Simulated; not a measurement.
# BP (F-43m): S_P-In_B, q = 0, part 2 of 2

Wanted: the geometry of S_P-In_B at charge 0 in BP (F-43m), and the states that it brings. We take a cell of 54 host atoms with 1 P and 1 B taken out and 1 S and 1 In put in.

Plane-wave PAW DFT, r2SCAN; relaxation and single points of a defect supercell.

So far: The structure; Geometry, r2SCAN.

## 3. Single point

Level of this step: plane-wave PAW DFT, r2SCAN; single point of a neutral defect supercell on the structure relaxed with r2SCAN; PAW set soft_1.

This run also reports how far each state near the gap is spread, and the spin density at the nuclei.

The input, q0_M1.point/input.yaml:

```yaml
crystal:
  checkpoint: "../q0_M1.relax.run"
  host: checkpoint
basis:
  ecutwfc: 500
  xc_grid: 2
hamiltonian:
  xc: r2scan
  pseudopotentials: { kind: paw, paw: { folder: soft_1 } }
kpoints:
  mp_grid: { grid: [2, 2, 2], shift: [0.5, 0.5, 0.5] }
magnetization:
  spin_polarized: true
  initial_magnetization: 1
  spin_locking: { lock_magnetization: hard }
scf:
  occupations: { method: fixed }
  max_iter: 60
output:
  forces: true
  eigenvalues: true
  charged_corrections:
    epsilon: 9.31
    static_epsilon: 9.42
    defect_position: [0.291667, 0.625, 0.625]
  eigenstates: { localisation: true }
  populations: true
  efg: {}
  band_densities: [{ bands: [v1, v1] }, { bands: [c1, c1] }]
  write_density: true
  write_potential: true
  volumetric_format: npy
  elf: true
checkpoint:
  read: "../q0_M1.relax.run"
  write: "../q0_M1.point.run"
  compress: false
  write_wavefunctions: false
  write_every: 100000
```

Launch:

```sh
dft run input.yaml --threads 4 --pin off --max-ram 7536MiB --backend cpu --events-out ev --progress --plain --runs-dir out
```

Numbers of over 12 decimals in the logs are rounded to 6 here.

Log:

```text
[...]
Warning: the atoms were moved onto the symmetric positions of the space group found under crystal.symmetry.tolerance 1.0e-5 (fractional; [...]
Warning: at least one further symmetry operation maps every atom of the structure, as the run holds it, onto an atom to within 2.08e-5 (fractional), and is not used: no operation is sought that the atoms, as the run holds them, miss by more than 2.00e-5, [...]
[...]
Warning: checkpoint.read: the run can stay near the saved state's solution: 47 site(s) moved relative to the saved geometry (max |Δs| = 3.804e-6 fractional); [...]
crystal.checkpoint: the structure is that of <dir>, a `relax` run, at its step 5: its result, under r2scan at a charge of 0 e; 54 atoms read, 0 with a starting moment; crystal.structure_sha256 for this input is
In: output.efg is read without spin–orbit coupling, which moves field gradients at and beside such atoms by some per cent and up to a factor of two; PAW files take it under magnetization.noncollinear and magnetization.spin_orbit
[...]
Crystal: 54 atoms, lattice volume = 630.129 Å³
Basis set: ecut = 500 eV, 16049 PW (Γ), exchange–correlation on 144×144×144 points (8 copies of the dense FFT grid, shifted against one another)
Bands: 168, of which v1, the nominal top of the filled ones, is band 114 counted from 1 (113 counted from 0)
Symmetry: 2 space group operations
[...]
k-points: 3 of 8 (time reversal used)
[...]
Starting moments: Σ|m| = 1 μB on 54 of 54 sites; this step starts from the density that it was given
[...]
SCF iter   1: F=—  HF=-30346.208276 eV  |F-HF|=—  |Δ(HF+E_count)|=         —  Δρ=8.86e-7 (↑8.66e-7 ↓8.86e-7)  dr2=2.52e-8  dr2_τ=7.24e-9  dr2_m=2.60e-10  M=1.000 μB ∫|m|=1.026 μB  β_m=1.20  ethr=2.02e-7  ⟨swp⟩=5.7  Hψ=6971  notcnv=0  defer=312
eigensolver tolerance schedule: the retry pair's looser diagonalisation over-reported the residual by 18190.47 of it (diagonalisation noise at an unbounded share of the residual, at the tolerance the schedule requests for it); [...]
[...]
SCF iter   2: F=—  HF=-30346.208058 eV  |F-HF|=—  |Δ(HF+E_count)|=   2.18e-4  Δρ=5.18e-7 (↑4.79e-7 ↓5.18e-7)  dr2=5.91e-9  dr2_τ=9.85e-11  dr2_m=1.58e-10  M=1.000 μB ∫|m|=1.026 μB  β_m=1.20  ethr=1.11e-11  ⟨swp⟩=22.7  Hψ=12197  notcnv=0  κ⁻¹=1.0e0(r=1)
SCF iter   3: F=-30346.208058 eV  HF=-30346.208058 eV  |F-HF|=8.44e-10  |Δ(HF+E_count)|=   1.04e-9  Δρ=3.87e-7 (↑3.73e-7 ↓3.87e-7)  dr2=3.49e-9  dr2_τ=1.56e-11  dr2_m=1.23e-11  M=1.000 μB ∫|m|=1.026 μB  ethr=2.60e-12  ⟨swp⟩=6.3  Hψ=4961  notcnv=0
SCF 1 converged in 3 iterations: F = -30346.208058 eV  dr2 = 3.49e-9
[...]
this state was not tested for a lower state beside it, because the mixer in use, unlike msr1, does not test its closes by its own steps (another_mixer; see scf.mixing.algorithm and scf.lower_state_search)
SCF converged after 3 iterations
Magnetization: 1.0000 μB (114.0000 up, 113.0000 down)
Absolute magnetization: 1.0276 μB (∫|ρ↑−ρ↓|, with the PAW one-centre terms)
[...]
Per-site moments (μB) at R_I (Å): [(0.00455545, 0.808055), (0.00305835, 0.787787), (0.0076767, 0.807904), [... 51 left out ...]
Free energy (F): -30346.208058 eV
[...]
Internal energy: -30346.208058 eV  (E = F + TS)
E sigma→0 (E₀):  -30346.208058 eV
Fermi energy:    11.207161 (↑ 11.207161, ↓ 9.739579) eV
[...]
--- Forces (eV/Å), atoms counted from 1 ---
  atom   1  B     -0.00064289     0.00041123     0.00041123
  atom   2  P     -0.00116242    -0.00008085    -0.00008085
  [... 7 atoms left out ...]
  atom  10  S      0.00698312     0.00687653     0.00687653
  [... 1 atom left out ...]
  atom  12  P      0.00196697     0.00179794    -0.00732550
  [... 3 atoms left out ...]
  atom  16  P      0.00196697    -0.00732550     0.00179794
  atom  17  B     -0.00327817     0.00318493     0.00318493
  [... 4 atoms left out ...]
  atom  22  P     -0.00065290    -0.00055454     0.00098751
  [... 3 atoms left out ...]
  atom  26  P     -0.00065290     0.00098751    -0.00055454
  [... 1 atom left out ...]
  atom  28  P     -0.00781372     0.00204046     0.00204046
  atom  29  B      0.00323770    -0.00331997     0.00347210
  [... 3 atoms left out ...]
  atom  33  B      0.00323770     0.00347210    -0.00331997
  [... 1 atom left out ...]
  atom  35  In    -0.00754591    -0.00722731    -0.00722731
  [... 19 atoms left out ...]
  max |Σ_I F_I| component: 3.85e-3 eV/Å
--- PAW observables at the nuclei: V_zz in 10²¹ V/m², potentials from the cell's mean, atoms counted from 1 ---
  [... 18 lines on atoms farther from the defect left out ...]
  atom  10  S  V_zz =    -9.065453   η = 0.0001   by run symmetry: allowed
            electrostatic potential = -1633.521330 V   contact ρ = 19866.304639 e/Å³   contact ρ_s (e/Å³): all electrons +1.408381, valence +1.388006
  [... 2 lines on atoms farther from the defect left out ...]
  atom  12  P  V_zz =    -3.067433   η = 0.2645   by run symmetry: allowed
[...]
atom  16  P  V_zz =    -3.067433   η = 0.2645   by run symmetry: allowed
[...]
atom  17  B  V_zz =    +1.354796   η = 0.2067   by run symmetry: allowed
[...]
atom  22  P  V_zz =    +1.054330   η = 0.5403   by run symmetry: allowed
[...]
atom  26  P  V_zz =    +1.054330   η = 0.5403   by run symmetry: allowed
[...]
atom  28  P  V_zz =    -3.067748   η = 0.2642   by run symmetry: allowed
[...]
atom  29  B  V_zz =    +1.354915   η = 0.2067   by run symmetry: allowed
[...]
atom  33  B  V_zz =    +1.354915   η = 0.2067   by run symmetry: allowed
[...]
atom  35  In V_zz =   +23.176387   η = 0.0002   by run symmetry: allowed
[...]
--- Band table (eV; the first three rows and the last of 6) ---
[...]
[... further k-points left out ...]
--- Löwdin populations: 54 sites ---
  site symbol       q [e]    m [muB]
     0      B      3.6417     0.0127
     1      P      4.2636     0.0102
  [... 7 atoms left out ...]
     9      S      5.4540     0.0304
  [... 1 atom left out ...]
    11      P      4.5274     0.0091
  [... 3 atoms left out ...]
    15      P      4.5274     0.0091
    16      B      3.5863     0.0510
  [... 4 atoms left out ...]
    21      P      4.3031     0.0120
  [... 3 atoms left out ...]
    25      P      4.3031     0.0120
  [... 1 atom left out ...]
    27      P      4.5274     0.0091
    28      B      3.5863     0.0511
  [... 3 atoms left out ...]
    32      B      3.5863     0.0511
  [... 1 atom left out ...]
    34     In     12.6607     0.0259
  [... 19 atoms left out ...]
  spilling = 0.008698 (of n_electrons = 227.000000)
--- Band densities, each state counted as filled ---
  window                                       electrons  max residual (eV)  cut levels
  bands: [v1, v1]                    1.000000 + 1.000000             3.3e-4           0
  bands: [c1, c1]                    1.000000 + 1.000000             2.2e-4           2
```

It took 86 s on 4 threads of Arm Neoverse V1, shared host; peak memory 3.1 GiB; 5.6 min of CPU time.

In the SCF lines HF is the Harris–Foulkes energy and dr2 the Hartree energy of the density residual, in eV; the loop may stop once dr2 is under the threshold and the program's other checks hold. Hψ counts applications of the Hamiltonian.

From eigenstates.tsv, first k-point; energies on the run's zero. The participation number counts the atoms that a state is spread over, of 54; bands count from 0.

| spin | band | energy (eV) | occupation | participation | largest share on | share |
| --- | --- | --- | --- | --- | --- | --- |
| down | 107 | 8.180 | 1.00 | 44.5 | P30 | 0.04 |
| down | 108 | 8.695 | 1.00 | 50.2 | S10 | 0.04 |
| down | 109 | 8.804 | 1.00 | 38.0 | P28 | 0.07 |
| down | 110 | 8.804 | 1.00 | 38.0 | P12 | 0.05 |
| down | 111 | 9.740 | 1.00 | 22.0 | P12 | 0.10 |
| down | 112 | 9.740 | 1.00 | 22.0 | P28 | 0.13 |
| down | 113 | 11.247 | 0.00 | 40.0 | S10 | 0.06 |
| down | 114 | 11.460 | 0.00 | 52.4 | S10 | 0.03 |
| down | 115 | 11.460 | 0.00 | 52.4 | S10 | 0.03 |
| down | 116 | 11.627 | 0.00 | 40.8 | S10 | 0.06 |
| down | 117 | 11.744 | 0.00 | 48.1 | P22 | 0.03 |
| up | 108 | 8.667 | 1.00 | 50.6 | S10 | 0.04 |
| up | 109 | 8.787 | 1.00 | 38.0 | P28 | 0.07 |
| up | 110 | 8.787 | 1.00 | 38.0 | P12 | 0.05 |
| up | 111 | 9.724 | 1.00 | 22.2 | P12 | 0.10 |
| up | 112 | 9.724 | 1.00 | 22.2 | P28 | 0.13 |
| up | 113 | 11.133 | 1.00 | 33.7 | S10 | 0.07 |
| up | 114 | 11.413 | 0.00 | 52.0 | S10 | 0.03 |
| up | 115 | 11.413 | 0.00 | 52.0 | S10 | 0.03 |
| up | 116 | 11.545 | 0.00 | 43.7 | S10 | 0.05 |
| up | 117 | 11.698 | 0.00 | 47.3 | P22 | 0.03 |
| up | 118 | 11.698 | 0.00 | 47.3 | P6 | 0.03 |

Under r2SCAN at the first k-point of a 2×2×2 shifted mesh, the highest filled state is spin up, spread over 34 of 54 atoms, and the lowest empty one, 0.11 eV above it, is spin down, spread over 40 of 54 atoms.

Löwdin populations of the atoms near the centre, and their excess over far atoms of the same element, which can also hold differences between inequivalent host sites (the log counts sites from 0):

| atom | distance from the centre (Å) | electrons | excess |
| --- | --- | --- | --- |
| In35 | 1.03 | 12.661 | - |
| S10 | 1.30 | 5.454 | - |
| B33 | 2.53 | 3.586 | -0.054 |
| B29 | 2.54 | 3.586 | -0.054 |
| B17 | 2.54 | 3.586 | -0.054 |
| P28 | 2.78 | 4.527 | 0.237 |
| P16 | 2.78 | 4.527 | 0.237 |
| P12 | 2.79 | 4.527 | 0.237 |

The atoms' spheres hold 0.30 of the 1 μB, none over 0.03 μB.

Contact couplings A = (2/3) μ0 ge μB gN μN ρs / (2S h), for each element's most abundant magnetic isotope:

| atom | isotope | distance from the centre (Å) | contact spin density (e/Å³) | A (MHz) |
| --- | --- | --- | --- | --- |
| In35 | 115In | 1.03 | 3.16 | 460.7 |
| S10 | 33S | 1.30 | 1.41 | 71.7 |
| P36 | 31P | 5.64 | 0.234 | 62.9 |
| P4 | 31P | 4.05 | 0.174 | 46.7 |
| P8 | 31P | 4.05 | 0.174 | 46.7 |
| P46 | 31P | 4.05 | 0.174 | 46.7 |
| B29 | 11B | 2.54 | 0.194 | 41.3 |
| B33 | 11B | 2.53 | 0.194 | 41.3 |
| B17 | 11B | 2.54 | 0.194 | 41.3 |
| P18 | 31P | 4.64 | 0.149 | 40.1 |

Spin density in the ac plane at fractional y = 0.625, through the centre, with atoms of P and S and B and In within 0.45 Å of it.

Ten even steps from '_' (-0.28 × 1e-2 e/Å³) to '@' (2.07 × 1e-2 e/Å³), each cell a mean:
```
......................................::::..____......
......................................................
..........................::::::............::--::....
..........................::::::............::--::____
::::::......................................::::::____
--==--........::::::::................::::....::::....
++%%++::..............::..............::::............
++@@##--....::::......::..............................
--**++::__..----::....::::..............____..........
..::::..__..++++--::..................................
........::::::----..........................::::::....
......::----..____..........................::::::....
......::::::..__..::..................................
..::::........::++**==--::............................
..::::........::**@@%%==::::..........................
..............::--++++==::............................
........................______........................
..........................__..........................
........::--::........::::::--::......................
........::--::..........::::--::____..................
..........................::::..__....................
..............____..::::..........::----::............
................__..::::..........::++**==::..........
..................................::--++==::..........
```
Columns run along a (9.6 Å), rows up along c (9.6 Å). Atoms in or near the plane, at fractional coordinates: P at (0.25, 0.25), S at (0.24, 0.57), P at (0.23, 0.96), B at (0.99, 0.01), B at (0.00, 0.33), B at (0.99, 0.67), P at (0.58, 0.25), P at (0.63, 0.57), P at (0.58, 0.92), B at (0.33, 0.01), B at (0.33, 0.33), In at (0.33, 0.67), P at (0.91, 0.25), P at (0.92, 0.58) and more.

ELF in the ac plane at fractional y = 0.625, through the centre, with atoms of P and S and B and In within 0.45 Å of it. It is the smooth field of the valence electrons, not physical close to the nuclei.

Ten even steps from '0' (0.03) to '9' (0.94), each cell a mean:
```
658983599648996799648996799
866884268867994179867994169
853577777644685126754685126
741147888631246777641146777
851013444331014899851014899
962001211121102589863102689
554222110012223465456534665
136665310001256785138976885
548988841101268799648996799
857986885211379659976994169
744784478421368614875575126
631377678621146765663146777
841036898620013799973014899
862002688641002489974102689
455433554356544565565434665
138876885148877885137876885
648996799648996799548996799
867994169967994169867994169
754685126864675126865685126
631146777741246777741246777
841014899851014899841015899
853223579863102689862003689
357766764356434664455434664
149986996138877885138877885
```
Columns run along a (9.6 Å), rows up along c (9.6 Å). Atoms in or near the plane, at fractional coordinates: P at (0.25, 0.25), S at (0.24, 0.57), P at (0.23, 0.96), B at (0.99, 0.01), B at (0.00, 0.33), B at (0.99, 0.67), P at (0.58, 0.25), P at (0.63, 0.57), P at (0.58, 0.92), B at (0.33, 0.01), B at (0.33, 0.33), In at (0.33, 0.67), P at (0.91, 0.25), P at (0.92, 0.58) and more.

ELF of down spins in the ac plane at fractional y = 0.625, through the centre, with atoms of P and S and B and In within 0.45 Å of it. It is the smooth field of the valence electrons, not physical close to the nuclei.

Ten even steps from '0' (0.03) to '9' (0.94), each cell a mean:
```
658983599648996799648996799
866884268867994169867994169
853577777644685126754685126
741147888631246777641146777
851013444331014899851014899
962001211121102589863102689
453222110012223465456534665
136665310001256785138976885
548988741101268799648996799
857986785211379658976994169
744784478421368614875575126
631377678621146765663146777
841036898620013699973014899
862002688631002489974102689
455433554345544565565434665
138876885148977885137876885
648996799649996799548996799
867994169967994169867994169
754685126864675126865685126
631146777741246777741246777
841014899851014899841015899
853223579863102689862003689
357766764356434664455434664
149986996138877885138877885
```
Columns run along a (9.6 Å), rows up along c (9.6 Å). Atoms in or near the plane, at fractional coordinates: P at (0.25, 0.25), S at (0.24, 0.57), P at (0.23, 0.96), B at (0.99, 0.01), B at (0.00, 0.33), B at (0.99, 0.67), P at (0.58, 0.25), P at (0.63, 0.57), P at (0.58, 0.92), B at (0.33, 0.01), B at (0.33, 0.33), In at (0.33, 0.67), P at (0.91, 0.25), P at (0.92, 0.58) and more.

From the caveats of place-levels on the r2SCAN run of this state at a 2×2×2 shifted mesh, each cut to its opening words:

- charge 0 (1 μB): the far atoms show a dipole or second moment of the defect's charge, for which the correction takes or leaves out 0.141 eV: further moments aren't read, and [...]
- charge 0 (1 μB): flagged: stability check not made

## 4. Results

```yaml
charge: 0
total_moment: 1.00 μB, locked in the input
energy_gained_in_the_first_finished_relaxation_of_this_state_as_set_up: 9.55 eV, from the randomly displaced start
largest_displacement_from_the_ideal_sites: 0.34 Å
atoms_nearest_to_the_centre: In 1.03, S 1.30, B 2.53, B 2.54, B 2.54, P 2.78, P 2.78, P 2.79 Å
highest_filled_state_at_the_first_k_point: spin up, spread over 34 of 54 atoms
lowest_empty_state_at_the_first_k_point: 0.11 eV above it, spin down, spread over 40 of 54 atoms
```

What this shows: At charge 0 the cell relaxes by 9.55 eV from its start (a figure that depends in part on that start) in its first finished relaxation; after the last one (r2SCAN) atoms stand up to 0.34 Å from the ideal sites; at the first k-point the highest filled state is spread over 34 of 54 atoms and the lowest empty one lies 0.11 eV above it. place-levels (r2SCAN) holds charge 0 at 1 μB, and puts (+1/0) at 1.37 eV and (0/−1) at 1.45 eV (with band filling) above the valence top, with a gap of 1.41 eV. The energy fell by 9.548 eV from the randomly displaced start; against the sites as typed, P16 ends farthest off, by 0.34 Å, once the mean shift is taken out. Under r2SCAN the spin or a carrier reads as spread out; as far as it is, those hyperfine couplings shrink as the cell grows and aren't those of a centre alone. Limits: r2SCAN makes the gap too small and tends to spread out bound carriers; spin–orbit coupling, which can matter with heavy atoms, is left out.

[Logs are printed without paths, hosts, clocks, repeated set-up lines and the standing remarks that a program may print on its own settings, such as how far it seeks lower states.]

[Hosts, paths, dates, database ids (printed as entryN), source tags and the programs' standing remarks are cut or masked in the printed files.]

[A defect's name tells the site on which it was built; relaxed atoms can leave that site.]

[For some hosts the program warned that the k-mesh of the response run may be too coarse for force constants and the static dielectric constant; such warnings are not shown here.]
